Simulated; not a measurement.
# CdNi3N (Pm-3m): a soft mode frozen in, part 3 of 3

Wanted: the energy along a soft mode of CdNi3N (Pm-3m) and the structure at the end.

DFT PBEsol, scalar-relativistic, plane waves, PAW; PAW set soft_1.

So far. Step 5 (Energy along the mode, all amplitudes (two of the runs …): The lowest of the steps tried is at 0.04 Å, 0.369 meV/atom below the parent; the bottom of the well need not coincide with a step. Step 7 (The new phase in its own primitive cell): The largest force component left is 0.037 meV/Å and the pressure is -0.001 GPa, within the tolerances set. The cell now holds 10.95 Å³/atom. The relaxed cell has a = 5.368, c = 7.599 Å (conventional setting).

## 8. Modes of the new phase, k-mesh 10×10×10

A relaxed structure may still be a saddle point, so its zone-centre modes are computed. No field response is asked, since the mesh shows no gap.

input.yaml reads:

```yaml
crystal:
  lattice:
    - [-2.6839102786, 2.6839102786, 3.7994185787]
    - [2.6839102786, -2.6839102786, 3.7994185787]
    - [2.6839102786, 2.6839102786, -3.7994185787]
  atoms:
    - { symbol: Cd, position: [0.7569202052, 0.7569202052, 0.0] }
    - { symbol: Cd, position: [0.2430797948, 0.2430797948, 0.0] }
    - { symbol: Ni, position: [0.2570801146, 0.7429198854, 0.0] }
    - { symbol: Ni, position: [0.7429198854, 0.2570801146, 0.0] }
    - { symbol: Ni, position: [0.25, 0.75, 0.5] }
    - { symbol: Ni, position: [0.75, 0.25, 0.5] }
    - { symbol: Ni, position: [0.7429198854, 0.7429198854, 0.4858397708] }
    - { symbol: Ni, position: [0.2570801146, 0.2570801146, 0.5141602292] }
    - { symbol: "N", position: [0.0, 0.5, 0.5] }
    - { symbol: "N", position: [0.5, 0.0, 0.5] }
kpoints:
  mp_grid: { grid: [10, 10, 10] }
hamiltonian:
  xc: pbesol
  pseudopotentials: { kind: paw, paw: { folder: soft_1 }, xc_functional: pbe }
scf:
  occupations: { method: methfessel_paxton, width: 0.2 }
output:
  eigenvalues: true
phonons:
  method: dfpt
```

On the command line:

```bash
$ dft run input.yaml --threads 4 --pin off --max-ram 10240MiB --backend cpu --events-out ev --progress --plain --runs-dir out
```

Numbers of over 12 decimals in the logs are rounded to 6 here.

The log of the run:

```text
Engine: dft, aarch64-unknown-linux-gnu
Pseudopotentials: kind: paw
Pseudopotential: Cd, paw, valence charge 20, recommended cutoff 420 eV (normal), soft_1/Cd.paw
Pseudopotential: Ni, paw, valence charge 18, recommended cutoff 420 eV (normal), soft_1/Ni.paw
Pseudopotential: N, paw, valence charge 5, recommended cutoff 420 eV (normal), soft_1/N.paw
Functional definition: PBEsol
  exchange = pbesol_x
  correlation = pbesol_c
Crystal: 10 atoms, lattice volume = 109.475 Å³
Basis set: ecut = 420 eV, 2109 PW (Γ), exchange–correlation on 72×72×72 points (8 copies of the dense FFT grid, shifted against one another)
Bands: 95, of which v1, the nominal top of the filled ones, is band 79 counted from 1 (78 counted from 0)
Symmetry: 16 space group operations
k-points: 504 of 1000 (irreducible under 1 space group operation, time reversal used)
Non-local potential: Cd, projectors of the file, l = 0: 3, l = 1: 2, l = 2: 2, l = 3: 1
Non-local potential: Ni, projectors of the file, l = 0: 3, l = 1: 2, l = 2: 3, l = 3: 1
Non-local potential: N, projectors of the file, l = 0: 2, l = 1: 2, l = 2: 1
PAW form: soft (Blöchl's): semilocal exchange-correlation on the pseudo side does not see the compensation charge
PAW frozen core: Cd, regenerated for the run's functional, and the local potential with it (the file was generated under x = pbe(κ = 0.804, μ = 0.219515), c = pbe(β = 0.066725))
PAW frozen core: Ni, regenerated for the run's functional, and the local potential with it (the file was generated under x = pbe(κ = 0.804, μ = 0.219515), c = pbe(β = 0.066725))
PAW frozen core: N, regenerated for the run's functional, and the local potential with it (the file was generated under x = pbe(κ = 0.804, μ = 0.219515), c = pbe(β = 0.066725))
PAW one-centre angular grid: Cd, 590 points (default); XC on 64 Gauss nodes
PAW one-centre angular grid: Ni, 590 points (default); XC on 64 Gauss nodes
PAW one-centre angular grid: N, 110 points (default); XC on 64 Gauss nodes
Initial density: superposition of atomic densities (chi_scale 0.1, normalization cell, long waves kept (reshape's long-wave potential 0.01 eV rms))
Initial wavefunctions: pseudopotential atomic-orbital guess
Functional: x = pbesol(κ = 0.804, μ = 0.123457), c = pbesol(β = 0.046)
SCF iter   1: F=—  HF=-51958.784050 eV  |F-HF|=—  |Δ(HF+E_count)|=         —  Δρ=1.12e-1  dr2=1.06e1  ethr=3.10e-3  ⟨swp⟩=4.9  Hψ=143503  notcnv=0  defer=442
preconditioner: auto → Kerker (q_TF=auto, 2.900 Å⁻¹)  [metal: Δε(μ)=0.011 eV  Ē_g=9.999 eV  σ=0.200 eV  W_gap=0.04  n_scr=58 (ndim 8)  ℏωp=34.4 eV  f_vac=0.000  D(μ)=3.48/eV (n_scr^D=26)]
SCF iter   2: F=—  HF=-51957.210276 eV  |F-HF|=—  |Δ(HF+E_count)|=    1.57e0  S|Δr|=    0.00e0  Δρ=4.87e-2  dr2=2.40e0  ethr=3.10e-3  ⟨swp⟩=2.1  Hψ=65539  notcnv=0  defer=3698
SCF iter   3: F=—  HF=-51956.628979 eV  |F-HF|=—  |Δ(HF+E_count)|=   5.81e-1  S|Δr|=    0.00e0  Δρ=1.65e-2  dr2=3.49e-1  ethr=1.52e-3  ⟨swp⟩=2.0  Hψ=67614  notcnv=0  defer=3698
SCF iter   4: F=—  HF=-51956.565751 eV  |F-HF|=—  |Δ(HF+E_count)|=   6.32e-2  S|Δr|=    0.00e0  Δρ=4.78e-3  dr2=1.58e-2  ethr=2.21e-4  ⟨swp⟩=1.0  Hψ=55488  notcnv=0  defer=3662
SCF iter   5: F=—  HF=-51956.566663 eV  |F-HF|=—  |Δ(HF+E_count)|=   9.12e-4  S|Δr|=    0.00e0  Δρ=9.76e-4  dr2=1.30e-3  ethr=1.00e-5  ⟨swp⟩=2.1  Hψ=83771  notcnv=0  defer=3662
SCF iter   6: F=—  HF=-51956.566292 eV  |F-HF|=—  |Δ(HF+E_count)|=   3.70e-4  S|Δr|=    0.00e0  Δρ=3.38e-4  dr2=1.27e-4  ethr=8.21e-7  ⟨swp⟩=2.0  Hψ=66886  notcnv=0  defer=3662
SCF iter   7: F=—  HF=-51956.566292 eV  |F-HF|=—  |Δ(HF+E_count)|=   2.72e-7  S|Δr|=    0.00e0  Δρ=1.10e-4  dr2=1.96e-5  ethr=8.05e-8  ⟨swp⟩=2.2  Hψ=73150  notcnv=0  defer=3662
SCF iter   8: F=—  HF=-51956.566284 eV  |F-HF|=—  |Δ(HF+E_count)|=   7.97e-6  S|Δr|=    0.00e0  Δρ=4.37e-5  dr2=1.77e-6  ethr=1.24e-8  ⟨swp⟩=2.0  Hψ=66286  notcnv=0  defer=3662
SCF iter   9: F=—  HF=-51956.566283 eV  |F-HF|=—  |Δ(HF+E_count)|=   1.58e-6  S|Δr|=    0.00e0  Δρ=1.84e-5  dr2=3.50e-7  ethr=1.12e-9  ⟨swp⟩=2.0  Hψ=74939  notcnv=0  defer=3662
SCF iter  10: F=—  HF=-51956.566282 eV  |F-HF|=—  |Δ(HF+E_count)|=   9.21e-8  S|Δr|=    0.00e0  Δρ=3.31e-6  dr2=1.20e-8  ethr=2.22e-10  ⟨swp⟩=2.0  Hψ=70419  notcnv=0  defer=3662
SCF iter  11: F=—  HF=-51956.566282 eV  |F-HF|=—  |Δ(HF+E_count)|=   4.49e-9  S|Δr|=    0.00e0  Δρ=1.88e-6  dr2=3.92e-9  ethr=7.60e-12  ⟨swp⟩=2.0  Hψ=83923  notcnv=0  defer=3662
SCF iter  12: F=—  HF=-51956.566282 eV  |F-HF|=—  |Δ(HF+E_count)|=  4.73e-10  S|Δr|=    0.00e0  Δρ=7.04e-7  dr2=3.95e-10  ethr=2.48e-12  ⟨swp⟩=2.0  Hψ=55608  notcnv=0  defer=3662
SCF iter  13: F=—  HF=-51956.566282 eV  |F-HF|=—  |Δ(HF+E_count)|=  8.73e-11  S|Δr|=    0.00e0  Δρ=2.25e-7  dr2=5.68e-11  ethr=1.00e-12  ⟨swp⟩=2.2  Hψ=60886  notcnv=0  defer=3662
SCF iter  14: F=-51956.566282 eV  HF=-51956.566282 eV  |F-HF|=0.00e0  |Δ(HF+E_count)|=  7.28e-12  S|Δr|=    0.00e0  Δρ=6.93e-8  dr2=4.88e-12  ethr=1.00e-12  ⟨swp⟩=11.4  Hψ=267351  notcnv=0
SCF 1 converged in 14 iterations: F = -51956.566282 eV  dr2 = 4.88e-12
[...]
DFPT response loops at Γ: preconditioner auto → Kerker (q_TF=auto, 2.900 Å⁻¹) (partly filled bands, converged f_vac=0.000); β = 1.00, the filter's whole step (`scf.mixing.beta` (0.50) is not read by the response loops under this deck's `scf.mixing.preconditioner`; to damp them name `kerker` or `kerker_dos`, under which they read `scf.mixing.beta`, and type it under 1.00, their step now; both keys bind the ground state too); Broyden in place of MSR1
the response loops of the zone centre start from zero, take more passes and end by a threshold: the memory limit or budget leaves too little room for the subspace of the ground state's own states beside the solves, or none could be made (phonons.method)
```

Elapsed: 27 min, on 4 threads of Arm Neoverse V2, shared host; peak memory 5.6 GiB.

The run was cut off at the time limit after its SCF cycle had converged; no result of it is taken.

The program's message: “Warning:”

## 9. What came out

| Property | Result |
| --- | --- |
| unstable mode of the parent | q = (-0.5, -0.5, -0.5), 58i cm⁻¹ |
| depth at the lowest point sampled | 0.369 meV/atom |
| largest atomic shift at that point | 0.04 Å |
| space group reached (within 0.01 Å) | I4/mmm |
| energy gained over the parent (first relaxation, on the mesh of the frozen mode) | 0.510 meV/atom |
| volume per atom, phase reached | 10.9 Å³ |

**Reading.** Along this mode the structure falls into I4/mmm, 0.510 meV/atom below the parent. At the parent's cell the well is 0.369 meV/atom deep on the steps tried, with its lowest point at a shift of 0.04 Å. Relaxing atoms and cell changes the gain by +0.14 meV/atom against the lowest step (energies at zero smearing). The modes of the phase reached were not computed on this path. How so shallow a well moves with the k mesh was not tested. Of the 3 patterns followed to their end from this parent, this one ends 0.175 meV/atom above the lowest, R-3m. Another end point lies within 1 meV/atom; how such a difference moves with mesh and cutoff was not tested. Each path keeps the symmetry of its pattern, so a lower phase may lie along a pattern not tried. The q mesh stands for a supercell only 7.6 Å across, so branches between the solved wavevectors are rough. With no gap, or one that is small against the smearing, the frequencies hang on the k mesh and the smearing, most of all near Kohn anomalies. The phonon runs are without spin polarisation, although the cell has an odd electron count. The PAW files were made for PBE and serve the other functionals too. A phonon run warned that its eigensolver left some bands unconverged in a pass.

[Logs are printed without paths, hosts, clocks, repeated set-up lines and the standing remarks that a program may print on its own settings, such as how far it seeks lower states.]

[Hosts, paths, dates, database ids (printed as entryN), source tags and the programs' standing remarks are cut or masked in the printed files.]
